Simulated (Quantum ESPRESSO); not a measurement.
# Simulated XPS, UPS and emission spectra of Ga, part 7 of 19

Aim: the valence spectrum of Ga from He I to hard X-rays, and which orbitals make each feature.

Quantum ESPRESSO 7.5; DFT, PBE, plane waves, ultrasoft GBRV pseudopotentials, scalar-relativistic (the session's first sound run).

So far, pressure (GPa): step 2 (the base run: self-consistent run) 1.30; step 6 (with spin–orbit coupling: self-consistent run) 1.99; step 8 (with PBEsol: self-consistent run) -2.22.

### 9. With PBEsol: levels for the DOS

Level of this step: DFT, PBEsol, plane waves, ultrasoft GBRV pseudopotentials, scalar-relativistic (Quantum ESPRESSO).

The levels for the density of states are solved on the fixed potential, without another SCF cycle.

Input file nscf.in:

```
&control
  calculation = 'nscf'
  prefix = 'pes'
  outdir = './tmp'
  pseudo_dir = './pp'
  verbosity = 'high'
/
&system
  ibrav = 0
  nat = 4
  ntyp = 1
  ecutwfc = 40.0
  ecutrho = 200.0
  occupations = 'smearing'
  nbnd = 50
  smearing = 'fd'
  degauss = 0.00367
/
&electrons
  conv_thr = 2.4e-08
  mixing_beta = 0.5
  electron_maxstep = 120
  diago_full_acc = .true.
/
ATOMIC_SPECIES
Ga 69.7230 ga_pbesol_v1.4.uspp.F.UPF
CELL_PARAMETERS angstrom
 2.261500000 -3.830500000 0.000000000
 2.261500000 3.830500000 0.000000000
 0.000000000 0.000000000 4.524000000
ATOMIC_POSITIONS crystal
Ga 0.345100000 0.654900000 0.419000000
Ga 0.154900000 0.845100000 0.919000000
Ga 0.654900000 0.345100000 0.581000000
Ga 0.845100000 0.154900000 0.081000000
K_POINTS automatic
14 14 12 0 0 0
```

Started as:

```console
> OMP_NUM_THREADS=1 mpirun -n 4 pw.x -nk 4 -in nscf.in > nscf.out
```

The program printed:

```text
[banner, memory and clock lines left out]
Program PWSCF v.7.5 starts

          URL

     Atomic positions and unit cell read from directory:
     ./tmp/pes.save/

     Message from routine setup:
     using ibrav=0 with symmetry is DISCOURAGED, use correct ibrav instead

     G-vector sticks info

     bravais-lattice index     =            0
     lattice parameter (alat)  =       8.4060  a.u.
     unit-cell volume          =     528.9337 (a.u.)^3
     number of atoms/cell      =            4
     number of atomic types    =            1
     number of electrons       =        76.00
     number of Kohn-Sham states=           50
     kinetic-energy cutoff     =      40.0000  Ry
     charge density cutoff     =     200.0000  Ry
     Exchange-correlation= SLA  PW   PSX  PSC
                           (   1   4  10   8   0   0   0)

     celldm(1)=   8.406013  celldm(2)=   0.000000  celldm(3)=   0.000000
     celldm(4)=   0.000000  celldm(5)=   0.000000  celldm(6)=   0.000000

     crystal axes: (cart. coord. in units of alat)
               a(1) = (   0.508400  -0.861121   0.000000 )
               a(2) = (   0.508400   0.861121   0.000000 )
               a(3) = (   0.000000   0.000000   1.017024 )

     reciprocal axes: (cart. coord. in units 2 pi/alat)
               b(1) = (  0.983478 -0.580638  0.000000 )
               b(2) = (  0.983478  0.580638 -0.000000 )
               b(3) = ( -0.000000  0.000000  0.983261 )

     PseudoPot. # 1 for Ga read from file:
     ./pp/ga_pbesol_v1.4.uspp.F.UPF
     Pseudo is Ultrasoft + core correction, Zval = 19.0
     Generated by new atomic code, or converted to UPF format
     Using radial grid of  871 points,  6 beta functions with:
                l(1) =   0
                l(2) =   0
                l(3) =   1
                l(4) =   1
                l(5) =   2
                l(6) =   2
     Q(r) pseudized with  8 coefficients,  rinner =    1.250   1.250   1.250
                                                       1.250   1.250

     atomic species   valence    mass     pseudopotential
     Ga               19.00    69.72300     Ga( 1.00)

      8 Sym. Ops., with inversion, found ( 4 have fractional translation)

                                    s                        frac. trans.

      isym =  1     identity

 cryst.   s( 1) = (     1          0          0      )
                  (     0          1          0      )
                  (     0          0          1      )

 cart.    s( 1) = (  1.0000000 -0.0000000  0.0000000 )
                  ( -0.0000000  1.0000000  0.0000000 )
                  (  0.0000000  0.0000000  1.0000000 )

      isym =  2     180 deg rotation - cart. axis [0,0,1]

 cryst.   s( 2) = (    -1          0          0      )    f =( -0.5000000 )
                  (     0         -1          0      )       (  0.5000000 )
                  (     0          0          1      )       ( -0.5000000 )

 cart.    s( 2) = ( -1.0000000  0.0000000  0.0000000 )    f =(  0.0000000 )
                  (  0.0000000 -1.0000000  0.0000000 )       (  0.8611211 )
                  (  0.0000000  0.0000000  1.0000000 )       ( -0.5085122 )

      isym =  3     180 deg rotation - cart. axis [0,1,0]

 cryst.   s( 3) = (     0         -1          0      )    f =( -0.5000000 )
                  (    -1          0          0      )       (  0.5000000 )
                  (     0          0         -1      )       (  0.5000000 )

 cart.    s( 3) = ( -1.0000000 -0.0000000  0.0000000 )    f =(  0.0000000 )
                  (  0.0000000  1.0000000  0.0000000 )       (  0.8611211 )
                  (  0.0000000  0.0000000 -1.0000000 )       (  0.5085122 )

      isym =  4     180 deg rotation - cart. axis [1,0,0]

 cryst.   s( 4) = (     0          1          0      )
                  (     1          0          0      )
                  (     0          0         -1      )

 cart.    s( 4) = (  1.0000000  0.0000000  0.0000000 )
                  ( -0.0000000 -1.0000000  0.0000000 )
                  (  0.0000000  0.0000000 -1.0000000 )

      isym =  5     inversion

 cryst.   s( 5) = (    -1          0          0      )
                  (     0         -1          0      )
                  (     0          0         -1      )

 cart.    s( 5) = ( -1.0000000  0.0000000  0.0000000 )
                  (  0.0000000 -1.0000000  0.0000000 )
                  (  0.0000000  0.0000000 -1.0000000 )

      isym =  6     inv. 180 deg rotation - cart. axis [0,0,1]

 cryst.   s( 6) = (     1          0          0      )    f =( -0.5000000 )
                  (     0          1          0      )       (  0.5000000 )
                  (     0          0         -1      )       (  0.5000000 )

 cart.    s( 6) = (  1.0000000 -0.0000000  0.0000000 )    f =(  0.0000000 )
                  ( -0.0000000  1.0000000  0.0000000 )       (  0.8611211 )
                  (  0.0000000  0.0000000 -1.0000000 )       (  0.5085122 )

      isym =  7     inv. 180 deg rotation - cart. axis [0,1,0]

 cryst.   s( 7) = (     0          1          0      )    f =( -0.5000000 )
                  (     1          0          0      )       (  0.5000000 )
                  (     0          0          1      )       ( -0.5000000 )

 cart.    s( 7) = (  1.0000000  0.0000000  0.0000000 )    f =(  0.0000000 )
                  ( -0.0000000 -1.0000000  0.0000000 )       (  0.8611211 )
                  (  0.0000000  0.0000000  1.0000000 )       ( -0.5085122 )

      isym =  8     inv. 180 deg rotation - cart. axis [1,0,0]

 cryst.   s( 8) = (     0         -1          0      )
                  (    -1          0          0      )
                  (     0          0          1      )

 cart.    s( 8) = ( -1.0000000 -0.0000000  0.0000000 )
                  (  0.0000000  1.0000000  0.0000000 )
                  (  0.0000000  0.0000000  1.0000000 )

   Cartesian axes

     site n.     atom                  positions (alat units)
         1        Ga     tau(   1) = (   0.5083998   0.2667753   0.4261332  )
         2        Ga     tau(   2) = (   0.5083998   0.5943458   0.9346455  )
         3        Ga     tau(   3) = (   0.5083998  -0.2667753   0.5908912  )
         4        Ga     tau(   4) = (   0.5083998  -0.5943458   0.0823790  )

   Crystallographic axes

     site n.     atom                  positions (cryst. coord.)
         1        Ga     tau(   1) = (  0.3451000  0.6549000  0.4190000  )
         2        Ga     tau(   2) = (  0.1549000  0.8451000  0.9190000  )
         3        Ga     tau(   3) = (  0.6549000  0.3451000  0.5810000  )
         4        Ga     tau(   4) = (  0.8451000  0.1549000  0.0810000  )

     number of k points=   399  Fermi-Dirac smearing, width (Ry)=  0.0037
[...]
Computing kpt #:     4  of   100 on this pool

     Computing kpt #:     5  of   100 on this pool

     Computing kpt #:     6  of   100 on this pool

     Computing kpt #:     7  of   100 on this pool

     Computing kpt #:     8  of   100 on this pool

     Computing kpt #:     9  of   100 on this pool

     Computing kpt #:    10  of   100 on this pool

     Computing kpt #:    11  of   100 on this pool

     Computing kpt #:    12  of   100 on this pool

     Computing kpt #:    13  of   100 on this pool

     Computing kpt #:    14  of   100 on this pool

     Computing kpt #:    15  of   100 on this pool

     Computing kpt #:    16  of   100 on this pool

[...]
Computing kpt #:    93  of   100 on this pool

     Computing kpt #:    94  of   100 on this pool

     Computing kpt #:    95  of   100 on this pool

     Computing kpt #:    96  of   100 on this pool

     Computing kpt #:    97  of   100 on this pool

     Computing kpt #:    98  of   100 on this pool

     Computing kpt #:    99  of   100 on this pool

     Computing kpt #:   100  of   100 on this pool

     ethr =  3.16E-11,  avg # of iterations = 32.6

     End of band structure calculation

          k = 0.0000 0.0000 0.0000 (  2255 PWs)   bands (ev):

   -84.0225 -84.0197 -84.0173 -84.0171 -84.0154 -84.0150 -84.0126 -84.0106
   -83.9977 -83.9968 -83.9847 -83.9843  -4.8010  -4.7998  -4.7786  -4.7558
    -4.7185  -4.6928  -4.6416  -4.5833  -4.5663  -4.5446  -4.5445  -4.5326
    -4.5289  -4.4910  -4.4640  -4.4066  -4.3604  -4.3453  -4.3208  -4.2419
    -0.7883   5.9974   6.5570   8.4849   8.5769   9.4789  11.1554  11.1753
    11.2882  15.2977  15.6273  16.8049  17.0054  17.6161  18.2399  18.3053
    18.6515  18.6569

     occupation numbers
     1.0000   1.0000   1.0000   1.0000   1.0000   1.0000   1.0000   1.0000
     1.0000   1.0000   1.0000   1.0000   1.0000   1.0000   1.0000   1.0000
     1.0000   1.0000   1.0000   1.0000   1.0000   1.0000   1.0000   1.0000
     1.0000   1.0000   1.0000   1.0000   1.0000   1.0000   1.0000   1.0000
     1.0000   1.0000   1.0000   1.0000   1.0000   1.0000   0.0000   0.0000
     0.0000   0.0000   0.0000   0.0000   0.0000   0.0000   0.0000   0.0000
     0.0000   0.0000

          k = 0.0000 0.0000 0.0819 (  2255 PWs)   bands (ev):

   -84.0224 -84.0199 -84.0172 -84.0171 -84.0156 -84.0150 -84.0125 -84.0107
   -83.9976 -83.9967 -83.9846 -83.9844  -4.8067  -4.7964  -4.7719  -4.7582
    -4.7185  -4.6911  -4.6439  -4.6010  -4.5554  -4.5491  -4.5474  -4.5325
    -4.5176  -4.4861  -4.4704  -4.4008  -4.3602  -4.3450  -4.3214  -4.2441
[...]
18.7959  19.2751

     occupation numbers
[...]
0.0000   0.0000

          k = 0.0000 0.0000 0.1639 (  2261 PWs)   bands (ev):

[...]
19.8683  20.3422

     occupation numbers
[...]
0.0000   0.0000

          k = 0.0000 0.0000 0.2458 (  2281 PWs)   bands (ev):

[...]
21.1795  21.1807

     occupation numbers
[...]
0.0000   0.0000

          k = 0.0000 0.0000 0.3278 (  2285 PWs)   bands (ev):

[...]
21.7745  22.6319

     occupation numbers
[...]
0.0000   0.0000

          k = 0.0000 0.0000 0.4097 (  2284 PWs)   bands (ev):

[...]
23.1939  24.1767

     occupation numbers
[...]
0.0000   0.0000

          k = 0.0000 0.0000-0.4916 (  2298 PWs)   bands (ev):

[...]
24.3589  24.3589

     occupation numbers
[...]
0.0000   0.0000

          k = 0.0702 0.0415 0.0000 (  2251 PWs)   bands (ev):

[...]
18.6198  19.3145

     occupation numbers
[...]
k = 0.0702 0.0415 0.0819 (  2255 PWs)   bands (ev):

[...]
occupation numbers
[...]
k = 0.0702 0.0415 0.1639 (  2264 PWs)   bands (ev):

[...]
occupation numbers
[...]
k = 0.0702 0.0415 0.2458 (  2276 PWs)   bands (ev):

[...]
occupation numbers
[...]
k = 0.0702 0.0415 0.3278 (  2281 PWs)   bands (ev):

[...]
occupation numbers
[...]
k = 0.0702 0.0415 0.4097 (  2284 PWs)   bands (ev):

[...]
occupation numbers
[...]
k = 0.0702 0.0415-0.4916 (  2294 PWs)   bands (ev):

[...]
occupation numbers
[...]
k = 0.1405 0.0829 0.0000 (  2259 PWs)   bands (ev):

[...]
occupation numbers
[...]
k = 0.1405 0.0829 0.0819 (  2256 PWs)   bands (ev):

[...]
occupation numbers
[...]
k = 0.1405 0.0829 0.1639 (  2267 PWs)   bands (ev):

[...]
k = 0.1405 0.0829 0.2458 (  2275 PWs)   bands (ev):

[...]
k = 0.1405 0.0829 0.3278 (  2268 PWs)   bands (ev):

[...]
[... cut ...]
00   1.0000   1.0000   1.0000
[...]
k = 0.7025 0.0829 0.1639 (  2254 PWs)   bands (ev):

[...]
k = 0.7025 0.0829 0.2458 (  2253 PWs)   bands (ev):

[...]
k = 0.7025 0.0829 0.3278 (  2252 PWs)   bands (ev):

[...]
k = 0.7025 0.0829 0.4097 (  2245 PWs)   bands (ev):

[...]
k = 0.7025 0.0829-0.4916 (  2248 PWs)   bands (ev):

[...]
k =-0.2107-0.4562 0.0000 (  2260 PWs)   bands (ev):

[...]
k =-0.2107-0.4562 0.0819 (  2262 PWs)   bands (ev):

[...]
k =-0.2107-0.4562 0.1639 (  2253 PWs)   bands (ev):

[...]
k =-0.2107-0.4562 0.2458 (  2249 PWs)   bands (ev):

[...]
k =-0.2107-0.4562 0.3278 (  2251 PWs)   bands (ev):

[...]
k =-0.2107-0.4562 0.4097 (  2253 PWs)   bands (ev):

[...]
k =-0.2107-0.4562-0.4916 (  2248 PWs)   bands (ev):

[...]
occupation numbers
[...]
k =-0.1405-0.4147 0.0000 (  2271 PWs)   bands (ev):

[...]
occupation numbers
[...]
k =-0.1405-0.4147 0.0819 (  2263 PWs)   bands (ev):

[...]
occupation numbers
[...]
k =-0.1405-0.4147 0.1639 (  2255 PWs)   bands (ev):

[...]
occupation numbers
[...]
0.0000   0.0000

          k =-0.1405-0.4147 0.2458 (  2252 PWs)   bands (ev):

[...]
21.4139  21.8777

     occupation numbers
[...]
0.0000   0.0000

          k =-0.1405-0.4147 0.3278 (  2254 PWs)   bands (ev):

[...]
21.4410  22.1430

     occupation numbers
[...]
0.0000   0.0000

          k =-0.1405-0.4147 0.4097 (  2256 PWs)   bands (ev):

[...]
21.0654  21.8946

     occupation numbers
[...]
0.0000   0.0000

          k =-0.1405-0.4147-0.4916 (  2258 PWs)   bands (ev):

[...]
-4.4442  -4.4442  -4.3976  -4.3976  -4.3516  -4.3516  -4.3009  -4.3009
     2.3382   2.3382   5.6397   5.6397   7.7176   7.7176  11.4909  11.4909
    14.7657  14.7657  17.4501  17.4501  18.9002  18.9002  20.8600  20.8600
    21.5798  21.5798

     occupation numbers
     1.0000   1.0000   1.0000   1.0000   1.0000   1.0000   1.0000   1.0000
     1.0000   1.0000   1.0000   1.0000   1.0000   1.0000   1.0000   1.0000
     1.0000   1.0000   1.0000   1.0000   1.0000   1.0000   1.0000   1.0000
     1.0000   1.0000   1.0000   1.0000   1.0000   1.0000   1.0000   1.0000
     1.0000   1.0000   1.0000   1.0000   1.0000   1.0000   0.0000   0.0000
     0.0000   0.0000   0.0000   0.0000   0.0000   0.0000   0.0000
```

Wall time 2.4 min (4 MPI ranks of Arm Neoverse V2, shared host); 9.6 min of CPU time.

Numbers from this step:

- Fermi energy: 10.26 eV

(Continued in part 8 of 19.)

[Logs are printed without paths, hosts, clocks, repeated set-up lines and the standing remarks that a program may print on its own settings, such as how far it seeks lower states.]

[Hosts, paths, dates, database ids (printed as entryN), source tags and the programs' standing remarks are cut or masked in the printed files.]

[Maps of the electrostatic potential energy from the unnamed code leave out the sawtooth potential of an applied field or a dipole correction, so their vacuum need not be flat; work functions include it.]

[Peak lists hold at most the 14 tallest peaks of each spectrum; further lines can be left out.]
